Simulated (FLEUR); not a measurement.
# NiS: parallel and opposed starts, part 3 of 3

Does NiS prefer parallel or opposed moments?

FLEUR MaX-R8.1; PBE with U = 6 eV on Ni d; all-electron FLAPW, Dirac cores, scalar-relativistic bands.

So far, largest spin moment in the muffin-tin sphere (μB): step 2 (start 1: ferro ++) 1.61; step 3 (order 2, typed as antiferro q=(0,0,1/2) +-+-) 1.47; step 4 (run 3 (antiferro +-)) 1.39.

## Step 5: Run 4 (antiferro q=(0,1/2,0) +-+-)

Another pattern of signs weighs the neighbour shells otherwise.

The cell is doubled to 8 atoms to hold this order. The mesh is halved along the doubled vector, so that both cells sample the same points. The k list default-1 (kpts.xml, not shown) is a Γ-centred 8×4×4 mesh.

Input file inp.xml:

```
<?xml version="1.0" encoding="UTF-8" standalone="no"?>
<fleurInput fleurInputVersion="0.39">
   <comment>
      NiS
   </comment>
   <calculationSetup>
      <cutoffs Kmax="4.31" Gmax="12.9" GmaxXC="12.9" numbands="0"/>
      <scfLoop itmax="120" minDistance="0.0001" maxIterBroyd="15" imix="Anderson" alpha="0.05" precondParam="0.0" spinf="2.0" sdNocoIR="T"/>
      <coreElectrons ctail="T" frcor="F" kcrel="0" coretail_lmax="0"/>
      <xcFunctional name="pbe" relativisticCorrections="F"/>
      <magnetism jspins="2"/>
      <soc l_soc="F" theta="0.0" phi="0.0" spav="F"/>
      <expertModes spex="0" secvar="F"/>
      <geometryOptimization l_f="F" forcealpha="1.0" forcemix="BFGS" epsdisp="0.00001" epsforce="0.00001"/>
      <ldaU l_linMix="F" mixParam="0.05" spinf="1.0"/>
   </calculationSetup>
   <cell>
      <bzIntegration valenceElectrons="96.0" mode="hist" fermiSmearingEnergy="0.00183747">
         <kPointListSelection listName="default-1"/>
         <xi:include xmlns:xi="http://www.w3.org/2001/XInclude" href="kpts.xml"> </xi:include>
      </bzIntegration>
      <xi:include xmlns:xi="http://www.w3.org/2001/XInclude" href="sym.xml"> </xi:include>
      <bulkLattice scale="1.0">
         <bravaisMatrix>
            <row-1>    6.4817606073779999     0.0000000000000000     0.0000000000000000</row-1>
            <row-2>   -6.4817606073779999    11.2267386945504288     0.0000000000000000</row-2>
            <row-3>    0.0000000000000000     0.0000000000000000    10.0911375053639993</row-3>
         </bravaisMatrix>
      </bulkLattice>
   </cell>
   <atomSpecies>
      <species name="Nickel (Ni2.000" element="Ni" atomicNumber="28">
         <mtSphere radius="2.46" gridPoints="813" logIncrement="0.015"/>
         <atomicCutoffs lmax="10" lnonsphr="8"/>
         <electronConfig flipSpins="F">
            <coreConfig>(1s1/2) (2s1/2) (2p1/2) (2p3/2)</coreConfig>
            <valenceConfig>(3s1/2) (3p1/2) (3p3/2) (4s1/2) (3d3/2) (3d5/2)</valenceConfig>
            <stateOccupation state="(3d3/2)" spinUp="2.0" spinDown="1.2"/>
            <stateOccupation state="(3d5/2)" spinUp="3.0" spinDown="1.8"/>
         </electronConfig>
         <energyParameters s="4" p="4" d="3" f="4"/>
         <ldaU l="2" U="6.0" J="0.0" l_amf="F"/>
         <lo type="SCLO" l="0" n="3" eDeriv="0"/>
         <lo type="SCLO" l="1" n="3" eDeriv="0"/>
      </species>
      <species name="Nickel (Ni-2.000" element="Ni" atomicNumber="28">
         <mtSphere radius="2.46" gridPoints="813" logIncrement="0.015"/>
         <atomicCutoffs lmax="10" lnonsphr="8"/>
         <electronConfig flipSpins="F">
            <coreConfig>(1s1/2) (2s1/2) (2p1/2) (2p3/2)</coreConfig>
            <valenceConfig>(3s1/2) (3p1/2) (3p3/2) (4s1/2) (3d3/2) (3d5/2)</valenceConfig>
            <stateOccupation state="(3d3/2)" spinUp="1.2" spinDown="2.0"/>
            <stateOccupation state="(3d5/2)" spinUp="1.8" spinDown="3.0"/>
         </electronConfig>
         <energyParameters s="4" p="4" d="3" f="4"/>
         <ldaU l="2" U="6.0" J="0.0" l_amf="F"/>
         <lo type="SCLO" l="0" n="3" eDeriv="0"/>
         <lo type="SCLO" l="1" n="3" eDeriv="0"/>
      </species>
      <species name="Sulfur (S)" element="S" atomicNumber="16">
         <mtSphere radius="1.74" gridPoints="575" logIncrement="0.02"/>
         <atomicCutoffs lmax="6" lnonsphr="4"/>
         <electronConfig flipSpins="F">
            <coreConfig>(1s1/2) (2s1/2) (2p1/2) (2p3/2)</coreConfig>
            <valenceConfig>(3s1/2) (3p1/2) (3p3/2)</valenceConfig>
            <stateOccupation state="(3p1/2)" spinUp="0.666667" spinDown="0.666667"/>
            <stateOccupation state="(3p3/2)" spinUp="1.333333" spinDown="1.333333"/>
         </electronConfig>
         <energyParameters s="3" p="3" d="3" f="4"/>
      </species>
   </atomSpecies>
   <atomGroups>
      <atomGroup species="Nickel (Ni2.000">
         <relPos label="                   1">.0000000000 .0000000000 .0000000000</relPos>
         <relPos label="                   3">.0000000000 .0000000000 1.000/2.000</relPos>
         <force calculate="T" relaxXYZ="TTT"/>
      </atomGroup>
      <atomGroup species="Nickel (Ni-2.000">
         <relPos label="                   2">.0000000000 1.000/2.000 .0000000000</relPos>
         <relPos label="                   4">.0000000000 1.000/2.000 1.000/2.000</relPos>
         <force calculate="T" relaxXYZ="TTT"/>
      </atomGroup>
      <atomGroup species="Sulfur (S)">
         <relPos label="                   5">1.000/3.000 1.000/3.000 1.000/4.000</relPos>
         <relPos label="                   8">-1.000/3.000 -1.000/3.000 -1.000/4.000</relPos>
         <force calculate="T" relaxXYZ="TTT"/>
      </atomGroup>
      <atomGroup species="Sulfur (S)">
         <relPos label="                   6">1.000/3.000 -1.000/6.000 1.000/4.000</relPos>
         <relPos label="                   7">-1.000/3.000 1.000/6.000 -1.000/4.000</relPos>
         <force calculate="T" relaxXYZ="TTT"/>
      </atomGroup>
   </atomGroups>
   <output dos="F" band="F" slice="F">
      <bandDOS minEnergy="-.5*Htr" maxEnergy="0.5*Htr" sigma="0.015" storeEVData="T"/>
      <plotting iplot="0" polar="F">
         <plot TwoD="T" vec1="  1.0  0.0  0.0" vec2="  0.0  1.0  0.0" vec3="  0.0  0.0  1.0" zero="  0.0  0.0  0.0" file="plot"/>
      </plotting>
      <moessbauerParams electricFieldGradient="F" isomerShift="F" coreHyperfine="F" valenceHyperfine="F"/>
   </output>
</fleurInput>
```

Input file crystal.txt:

```
NiS
&input film=F cartesian=F /
3.43000000000  0.00000000000  0.00000000000
-3.43000000000  5.94093427000  0.00000000000
0.00000000000  0.00000000000  5.34000000000
1.8897261246
1.0 1.0 1.0

8
28 0.00000000000  0.00000000000  0.00000000000 : 2.000
28 0.00000000000  0.50000000000  0.00000000000 : -2.000
28 0.00000000000  0.00000000000  0.50000000000 : 2.000
28 0.00000000000  0.50000000000  0.50000000000 : -2.000
16 0.33333333340  0.33333333340  0.25000000000
16 0.33333333335  0.83333333335  0.25000000000
16 0.66666666665  0.16666666665  0.75000000000
16 0.66666666660  0.66666666660  0.75000000000

&kpt div1=8 div2=4 div3=4 gamma=T /
```

On the command line:

```sh
OMP_NUM_THREADS=1 inpgen -f crystal.txt > inpgen.log  # inp.xml is then edited as shown
OMP_NUM_THREADS=1 mpirun -n 4 fleur_MPI > fleur.log
```

Log:

```text
[banner, memory and clock lines left out]
Welcome to FLEUR        (www.flapw.de)
      MaX-Release 8.1          (www.max-centre.eu)

 ========== k-point set info ==========
 Selected k-point list: default-1
 k-point list type: mesh
 0 x 0 x 0
 Number of k points: 56

 [... set-up left out ...]
 no density matrix found ... skipping LDA+U
 Reset of history
 Iteration:     1   Distance:      34.73601318 me/bohr^3
 Iteration:     2   Distance:      34.24519364 me/bohr^3
 Iteration:     3   Distance:      29.84400100 me/bohr^3
 Iteration:     4   Distance:      23.41833498 me/bohr^3
[...]
[... left out ...]
            <freeEnergy value="-7679.8134648038"/>
            <extrapolationTo0K value="-7679.8133958710"/>
         </totalEnergy>
         [... left out ...]
         <ldaUDensityMatrixConvergence>
            <distance spin="1" distance="0.000051"/>
            <distance spin="2" distance="0.000050"/>
         </ldaUDensityMatrixConvergence>
         <densityConvergence units="me/bohr^3">
            <chargeDensity spin="1" distance="0.0003683380"/>
            <chargeDensity spin="2" distance="0.0003564520"/>
            <overallChargeDensity distance="0.0004211340"/>
            <spinDensity distance="0.0005900068"/>
         </densityConvergence>
      </iteration>
```

Elapsed: 9.4 min, on 4 MPI ranks of Intel Xeon Platinum 8488C (Sapphire Rapids), shared host; peak memory 0.78 GiB.

The run was cut off at its time limit.

After 37 cycles the density distance stands at 5.9e-4 me/bohr³, above the threshold of 0.0001.

## Step 6: Order 5, typed as antiferro q=(0,1/2,0) +--+

An opposed order shows whether neighbours prefer unlike signs.

The cell is doubled to 8 atoms to hold this order. The mesh is halved along the doubled vector, so that both cells sample the same points.

inp.xml, as its differences from that of step 5:

```diff
@@ -74,3 +74,3 @@
          <relPos label="                   1">.0000000000 .0000000000 .0000000000</relPos>
-         <relPos label="                   3">.0000000000 .0000000000 1.000/2.000</relPos>
+         <relPos label="                   4">.0000000000 1.000/2.000 1.000/2.000</relPos>
          <force calculate="T" relaxXYZ="TTT"/>
@@ -79,3 +79,3 @@
          <relPos label="                   2">.0000000000 1.000/2.000 .0000000000</relPos>
-         <relPos label="                   4">.0000000000 1.000/2.000 1.000/2.000</relPos>
+         <relPos label="                   3">.0000000000 .0000000000 1.000/2.000</relPos>
          <force calculate="T" relaxXYZ="TTT"/>
@@ -84,8 +84,5 @@
          <relPos label="                   5">1.000/3.000 1.000/3.000 1.000/4.000</relPos>
-         <relPos label="                   8">-1.000/3.000 -1.000/3.000 -1.000/4.000</relPos>
-         <force calculate="T" relaxXYZ="TTT"/>
-      </atomGroup>
-      <atomGroup species="Sulfur (S)">
          <relPos label="                   6">1.000/3.000 -1.000/6.000 1.000/4.000</relPos>
          <relPos label="                   7">-1.000/3.000 1.000/6.000 -1.000/4.000</relPos>
+         <relPos label="                   8">-1.000/3.000 -1.000/3.000 -1.000/4.000</relPos>
          <force calculate="T" relaxXYZ="TTT"/>
```

Input file crystal.txt:

```
NiS
&input film=F cartesian=F /
3.43000000000  0.00000000000  0.00000000000
-3.43000000000  5.94093427000  0.00000000000
0.00000000000  0.00000000000  5.34000000000
1.8897261246
1.0 1.0 1.0

8
28 0.00000000000  0.00000000000  0.00000000000 : 2.000
28 0.00000000000  0.50000000000  0.00000000000 : -2.000
28 0.00000000000  0.00000000000  0.50000000000 : -2.000
28 0.00000000000  0.50000000000  0.50000000000 : 2.000
16 0.33333333338  0.33333333338  0.25000000000
16 0.33333333338  0.83333333338  0.25000000000
16 0.66666666662  0.16666666662  0.75000000000
16 0.66666666662  0.66666666662  0.75000000000

&kpt div1=8 div2=4 div3=4 gamma=T /
```

Log:

```text
[banner, memory and clock lines left out]
Welcome to FLEUR        (www.flapw.de)
      MaX-Release 8.1          (www.max-centre.eu)

 ========== k-point set info ==========
 Selected k-point list: default-1
 k-point list type: mesh
 0 x 0 x 0
 Number of k points: 56

 [... set-up left out ...]
 no density matrix found ... skipping LDA+U
 Reset of history
 Iteration:     1   Distance:      35.80915034 me/bohr^3
 Iteration:     2   Distance:      35.35757620 me/bohr^3
 Iteration:     3   Distance:      30.62065092 me/bohr^3
 Iteration:     4   Distance:      23.54190037 me/bohr^3
[...]
[... left out ...]
            <freeEnergy value="-7679.8155365034"/>
            <extrapolationTo0K value="-7679.8155365034"/>
         </totalEnergy>
         [... left out ...]
         <ldaUDensityMatrixConvergence>
            <distance spin="1" distance="0.000074"/>
            <distance spin="2" distance="0.000072"/>
         </ldaUDensityMatrixConvergence>
         <densityConvergence units="me/bohr^3">
            <chargeDensity spin="1" distance="0.0003662427"/>
            <chargeDensity spin="2" distance="0.0003657601"/>
            <overallChargeDensity distance="0.0005571814"/>
            <spinDensity distance="0.0004747391"/>
         </densityConvergence>
      </iteration>
```

Run time: 8.6 min. Hardware: 4 MPI ranks; peak memory 0.72 GiB.

The run was cut off at its time limit.

After 35 cycles the density distance stands at 4.7e-4 me/bohr³, still falling.

## Step 7: Start 6: no spin polarisation

A spinless run shows what the cell costs with no moments; under a U that can hold a penalty on part-filled orbitals beside the lost exchange.

The k list default-1 (kpts.xml, not shown) is a Γ-centred 8×8×4 mesh.

Input file inp.xml:

```
<?xml version="1.0" encoding="UTF-8" standalone="no"?>
<fleurInput fleurInputVersion="0.39">
   <comment>
      NiS
   </comment>
   <calculationSetup>
      <cutoffs Kmax="4.31" Gmax="12.9" GmaxXC="12.9" numbands="0"/>
      <scfLoop itmax="120" minDistance="0.0001" maxIterBroyd="15" imix="Anderson" alpha="0.05" precondParam="0.0" spinf="2.0" sdNocoIR="T"/>
      <coreElectrons ctail="T" frcor="F" kcrel="0" coretail_lmax="0"/>
      <xcFunctional name="pbe" relativisticCorrections="F"/>
      <magnetism jspins="1"/>
      <soc l_soc="F" theta="0.0" phi="0.0" spav="F"/>
      <expertModes spex="0" secvar="F"/>
      <geometryOptimization l_f="F" forcealpha="1.0" forcemix="BFGS" epsdisp="0.00001" epsforce="0.00001"/>
      <ldaU l_linMix="F" mixParam="0.05" spinf="1.0"/>
   </calculationSetup>
   <cell>
      <bzIntegration valenceElectrons="48.0" mode="hist" fermiSmearingEnergy="0.00183747">
         <kPointListSelection listName="default-1"/>
         <xi:include xmlns:xi="http://www.w3.org/2001/XInclude" href="kpts.xml"> </xi:include>
      </bzIntegration>
      <xi:include xmlns:xi="http://www.w3.org/2001/XInclude" href="sym.xml"> </xi:include>
      <bulkLattice scale="1.0">
         <bravaisMatrix>
            <row-1>    6.4817606073968967     0.0000000000000000     0.0000000000000000</row-1>
            <row-2>   -3.2408803036889999     5.6133693472563166     0.0000000000000000</row-2>
            <row-3>    0.0000000000000000     0.0000000000000000    10.0911375053639993</row-3>
         </bravaisMatrix>
      </bulkLattice>
   </cell>
   <atomSpecies>
      <species name="Nickel (Ni)" element="Ni" atomicNumber="28">
         <mtSphere radius="2.46" gridPoints="813" logIncrement="0.015"/>
         <atomicCutoffs lmax="10" lnonsphr="8"/>
         <electronConfig flipSpins="F">
            <coreConfig>(1s1/2) (2s1/2) (2p1/2) (2p3/2)</coreConfig>
            <valenceConfig>(3s1/2) (3p1/2) (3p3/2) (4s1/2) (3d3/2) (3d5/2)</valenceConfig>
            <stateOccupation state="(3d3/2)" spinUp="1.600000" spinDown="1.600000"/>
            <stateOccupation state="(3d5/2)" spinUp="2.400000" spinDown="2.400000"/>
         </electronConfig>
         <energyParameters s="4" p="4" d="3" f="4"/>
         <ldaU l="2" U="6.0" J="0.0" l_amf="F"/>
         <lo type="SCLO" l="0" n="3" eDeriv="0"/>
         <lo type="SCLO" l="1" n="3" eDeriv="0"/>
      </species>
      <species name="Sulfur (S)" element="S" atomicNumber="16">
         <mtSphere radius="1.74" gridPoints="575" logIncrement="0.02"/>
         <atomicCutoffs lmax="6" lnonsphr="4"/>
         <electronConfig flipSpins="F">
            <coreConfig>(1s1/2) (2s1/2) (2p1/2) (2p3/2)</coreConfig>
            <valenceConfig>(3s1/2) (3p1/2) (3p3/2)</valenceConfig>
            <stateOccupation state="(3p1/2)" spinUp="0.666667" spinDown="0.666667"/>
            <stateOccupation state="(3p3/2)" spinUp="1.333333" spinDown="1.333333"/>
         </electronConfig>
         <energyParameters s="3" p="3" d="3" f="4"/>
      </species>
   </atomSpecies>
   <atomGroups>
      <atomGroup species="Nickel (Ni)">
         <relPos label="                   1">.0000000000 .0000000000 .0000000000</relPos>
         <relPos label="                   2">.0000000000 .0000000000 1.000/2.000</relPos>
         <force calculate="T" relaxXYZ="TTT"/>
      </atomGroup>
      <atomGroup species="Sulfur (S)">
         <relPos label="                   3">1.000/3.000 -1.000/3.000 1.000/4.000</relPos>
         <relPos label="                   4">-1.000/3.000 1.000/3.000 -1.000/4.000</relPos>
         <force calculate="T" relaxXYZ="TTT"/>
      </atomGroup>
   </atomGroups>
   <output dos="F" band="F" slice="F">
      <bandDOS minEnergy="-.5*Htr" maxEnergy="0.5*Htr" sigma="0.015" storeEVData="T"/>
      <plotting iplot="0" polar="F">
         <plot TwoD="T" vec1="  1.0  0.0  0.0" vec2="  0.0  1.0  0.0" vec3="  0.0  0.0  1.0" zero="  0.0  0.0  0.0" file="plot"/>
      </plotting>
      <moessbauerParams electricFieldGradient="F" isomerShift="F" coreHyperfine="F" valenceHyperfine="F"/>
   </output>
</fleurInput>
```

Input file crystal.txt:

```
NiS
&input film=F cartesian=F /
3.43000000001  0.00000000000  0.00000000000
-1.71500000000  2.97046713499  0.00000000000
0.00000000000  0.00000000000  5.34000000000
1.8897261246
1.0 1.0 1.0

4
28 0.00000000000  0.00000000000  0.00000000000
28 0.00000000000  0.00000000000  0.50000000000
16 0.33333333333  0.66666666667  0.25000000000
16 0.66666666667  0.33333333333  0.75000000000

&kpt div1=8 div2=8 div3=4 gamma=T /
```

Log:

```text
[banner, memory and clock lines left out]
Welcome to FLEUR        (www.flapw.de)
      MaX-Release 8.1          (www.max-centre.eu)

 ========== k-point set info ==========
 Selected k-point list: default-1
 k-point list type: mesh
 0 x 0 x 0
 Number of k points: 32

 [... set-up left out ...]
 no density matrix found ... skipping LDA+U
 Reset of history
 Iteration:     1   Distance:      23.33393439 me/bohr^3
 Iteration:     2   Distance:      28.47072604 me/bohr^3
 Iteration:     3   Distance:      20.23017267 me/bohr^3
 Iteration:     4   Distance:      13.24304757 me/bohr^3
[...]
<sumOfEigenvalues value="    -2186.7610680201">
               <coreElectrons value="-2154.0177323425"/>
               <valenceElectrons value="-32.7433356776"/>
            </sumOfEigenvalues>
         [... left out ...]
            <freeEnergy value="-3839.8492328054"/>
            <extrapolationTo0K value="-3839.8488466832"/>
         </totalEnergy>
         [... left out ...]
         <ldaUDensityMatrixConvergence>
            <distance spin="1" distance="0.000001"/>
         </ldaUDensityMatrixConvergence>
         <densityConvergence units="me/bohr^3">
            <chargeDensity spin="1" distance="0.0000411951"/>
         </densityConvergence>
      </iteration>
```

Run time: 19 s. Hardware: 4 MPI ranks; peak memory 0.27 GiB; 76 s of CPU time.

This step gave:

| Item | Value |
| --- | --- |
| free energy | -104487.6206 eV |
| program's band gap on this mesh (in a metal only a level spacing) | 0 eV |
| final state | non-magnetic (no spin polarisation) |

It lies 668 meV a seeded atom over the first start.

## Step 8: The states side by side

Free energies are divided by the number of seeded atoms, so that cells of unlike size compare. Wavevectors q in the names are fractions of the primitive cell's reciprocal vectors.

Orders:

```
                     start        final state  typed order kept  energy over the lowest (meV a seeded atom)  largest sphere moment (μB)  net moment (μB a primitive cell)  mesh matched  CPU time (s)
                  ferro ++      ferromagnetic               yes                                       223.6                       1.615                             3.986           yes         230.3
antiferro q=(0,0,1/2) +-+-  antiferromagnetic               yes                                       82.87                       1.469                                 0           yes          1142
              antiferro +-  antiferromagnetic               yes                                           0                        1.39                                 0           yes         216.1
      no spin polarisation       non-magnetic                 -                                       891.5                           0                                 0           yes         75.73
```

## Step 9: Outcome

- lowest state found: antiferromagnetic (typed antiferro +-)
- largest site spin moment: 1.39 μB
- next finished state: antiferromagnetic, 82.9 meV a seeded atom higher
- spinless run over the lowest (under a U no clean measure of the moments): 892 meV a seeded atom

What this shows: The lowest state found is antiferromagnetic, reached from the start antiferro +-, with moments up to 1.39 μB. The next finished state costs 83 meV a seeded atom. 2 starts gave no converged result and are missing from the ranking; where cut off, the energy had nearly settled 95 meV a seeded atom or more over the lowest. Under a U a spinless run can be left with part-filled orbitals, which the U penalises, or fall into a low-spin state, so its energy is no clean measure of what the moments gain. This is the lowest of 4 finished starts, no proof of the ground state. Under a U the differences between the orders can hold more than exchange, though the occupations look alike: the program's gaps run from 0.15 to 1.47 eV.

[Logs and program files are shortened in this print: banners, set-up blocks, solver, clock and traceback lines can be left out without a mark of their own.]

[Logs are printed without paths, hosts, clocks, repeated set-up lines and the standing remarks that a program may print on its own settings, such as how far it seeks lower states.]

[Hosts, paths, dates, database ids (printed as entryN), source tags and the programs' standing remarks are cut or masked in the printed files.]

[Where a cell is said to come from a database of computed structures, the database is the Materials Project.]
